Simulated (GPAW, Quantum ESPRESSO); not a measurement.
IrO2 (P4_2/mnm), O K edge of atom 3, with 1 Ir at 1.96 Å and 2 Ir at 2.00 Å (distorted trigonal planar, site symmetry m2m). Method: Quantum ESPRESSO XSpectra, PBE, excited-electron core hole (neutral cell), 24-atom cell with 6.4 Å between holes, 5×5×5 k points, dipole transitions, Lorentzian half width 0.3 eV up to 4 eV, rising linearly to 2.5 eV at 25 eV, without spin-orbit coupling.

```
Ir O
1.0
     4.50510    0.00000    0.00000
     0.00000    4.50510    0.00000
     0.00000    0.00000    3.15860
Ir O
2 4
Direct
  0.50000 0.50000 0.50000
  0.00000 0.00000 0.00000
  0.80770 0.19230 0.50000
  0.69230 0.69230 0.00000
  0.19230 0.80770 0.50000
  0.30770 0.30770 0.00000
```

Energy from the energy zero of the input (xe0, at the border of filled and empty states); a common scale on which the isotropic spectrum has a mean of 1 over the first 20 eV.

| E (eV) | curve 1 | curve 2 |
| --- | --- | --- |
| -2.0 | 0.04 | 0.06 |
| -1.5 | 0.05 | 0.08 |
| -1.0 | 0.08 | 0.10 |
| -0.5 | 0.13 | 0.15 |
| 0.0 | 0.35 | 0.27 |
| 0.5 | 0.42 | 0.45 |
| 1.0 | 0.52 | 1.02 |
| 1.5 | 0.98 | 2.46 |
| 2.0 | 1.52 | 3.65 |
| 2.5 | 1.72 | 3.57 |
| 3.0 | 1.92 | 3.11 |
| 3.5 | 1.67 | 2.05 |
| 4.0 | 1.08 | 1.15 |
| 4.5 | 0.67 | 0.72 |
| 5.0 | 0.51 | 0.46 |
| 5.5 | 0.43 | 0.41 |
| 6.0 | 0.41 | 0.47 |
| 6.5 | 0.51 | 0.61 |
| 7.0 | 0.69 | 0.86 |
| 7.5 | 0.91 | 1.16 |
| 8.0 | 1.14 | 1.49 |
| 8.5 | 1.27 | 1.72 |
| 9.0 | 1.30 | 1.85 |
| 9.5 | 1.28 | 1.86 |
| 10.0 | 1.25 | 1.77 |
| 10.5 | 1.20 | 1.58 |
| 11.0 | 1.15 | 1.35 |
| 11.5 | 1.13 | 1.13 |
| 12.0 | 1.16 | 0.95 |
| 12.5 | 1.22 | 0.82 |
| 13.0 | 1.23 | 0.73 |
| 13.5 | 1.17 | 0.66 |
| 14.0 | 1.10 | 0.62 |
| 14.5 | 1.00 | 0.58 |
| 15.0 | 0.90 | 0.56 |
| 15.5 | 0.80 | 0.56 |
| 16.0 | 0.72 | 0.56 |
| 16.5 | 0.66 | 0.57 |
| 17.0 | 0.60 | 0.58 |
| 17.5 | 0.56 | 0.59 |
| 18.0 | 0.54 | 0.59 |
| 18.5 | 0.53 | 0.58 |
| 19.0 | 0.54 | 0.56 |
| 19.5 | 0.56 | 0.54 |
| 20.0 | 0.59 | 0.53 |
| 20.5 | 0.62 | 0.51 |
| 21.0 | 0.65 | 0.51 |
| 21.5 | 0.67 | 0.51 |
| 22.0 | 0.68 | 0.52 |
| 22.5 | 0.68 | 0.53 |
| 23.0 | 0.67 | 0.55 |
| 23.5 | 0.66 | 0.58 |
| 24.0 | 0.65 | 0.60 |
| 24.5 | 0.64 | 0.63 |
| 25.0 | 0.64 | 0.65 |
| 25.5 | 0.64 | 0.67 |
| 26.0 | 0.64 | 0.69 |
| 26.5 | 0.64 | 0.71 |
| 27.0 | 0.63 | 0.72 |
| 27.5 | 0.62 | 0.74 |
| 28.0 | 0.62 | 0.76 |
| 28.5 | 0.61 | 0.78 |
| 29.0 | 0.61 | 0.81 |
| 29.5 | 0.62 | 0.83 |
| 30.0 | 0.63 | 0.84 |
| 30.5 | 0.64 | 0.86 |
| 31.0 | 0.66 | 0.87 |
| 31.5 | 0.67 | 0.88 |
| 32.0 | 0.70 | 0.88 |

Q: The curves are for the electric vector along different Cartesian axes of the cell as given, averaged over the symmetry-equivalent atoms. Which is which?

Curve 1: along x (⊥ c) (the other in-plane axis gives the same curve within 3 %), main maxima 0.3 eV (0.45), 2.9 eV (1.94), 9.0 eV (1.30) and 12.8 eV (1.24). Curve 2: along z (c), main maxima 2.3 eV (3.74) and 9.2 eV (1.87). A K edge sees empty p states; the first features are O p mixed into the empty d states of the Ir neighbours, and the broad ones above probably into the cations' higher empty bands. Each direction probes the empty orbitals that point along it. The unit cell's mesh shows no gap over 0.35 eV. That is right for a metallic compound; for a small-gap or correlated insulator it would be the fault of the functional or of the assumed magnetic order, and the hole would be screened too well. The holes are only 6.4 Å apart, so the shape is probably not converged with cell size; no larger cell was run here.

What the underlying runs cost (PBE, IrO2, cutoff 50 Ry), on shared hosts:

| program | run | atoms | k-mesh | core hole | hardware | wall time |
| --- | --- | --- | --- | --- | --- | --- |
| Quantum ESPRESSO's pw.x | SCF | 6 | 6×6×8 | – | 4 MPI ranks of Arm Neoverse V1 | 40 s |
| Quantum ESPRESSO's pw.x | SCF | 24 | 5×5×5 | XCH | 4 MPI ranks of Arm Neoverse V1 | 10 min |
| Quantum ESPRESSO's xspectra.x | a stored spectrum broadened anew | 24 | 5×5×5 | XCH | 1 thread of Arm Neoverse V1 | 4.4 s |

Each time is that of one step. Some steps read the files of earlier runs, which need not all be listed here.

[Banner, clock and machine lines of the logs are left out without a mark of their own.]

[Logs are printed without paths, hosts, clocks, repeated set-up lines and the standing remarks that a program may print on its own settings, such as how far it seeks lower states.]

[Hosts, paths, dates, database ids (printed as entryN), source tags and the programs' standing remarks are cut or masked in the printed files.]

[Lists of maxima count a maximum above −3 eV only where it reaches 4 % of the highest in the window and stands out from its surroundings by 2 % of it (1.5 % where it reaches 55 %); shoulders and weaker maxima are passed over, and of the rest the first, up to two pre-edge ones and the few strongest are named.]

[This study's Quantum ESPRESSO runs used version 7.5.]
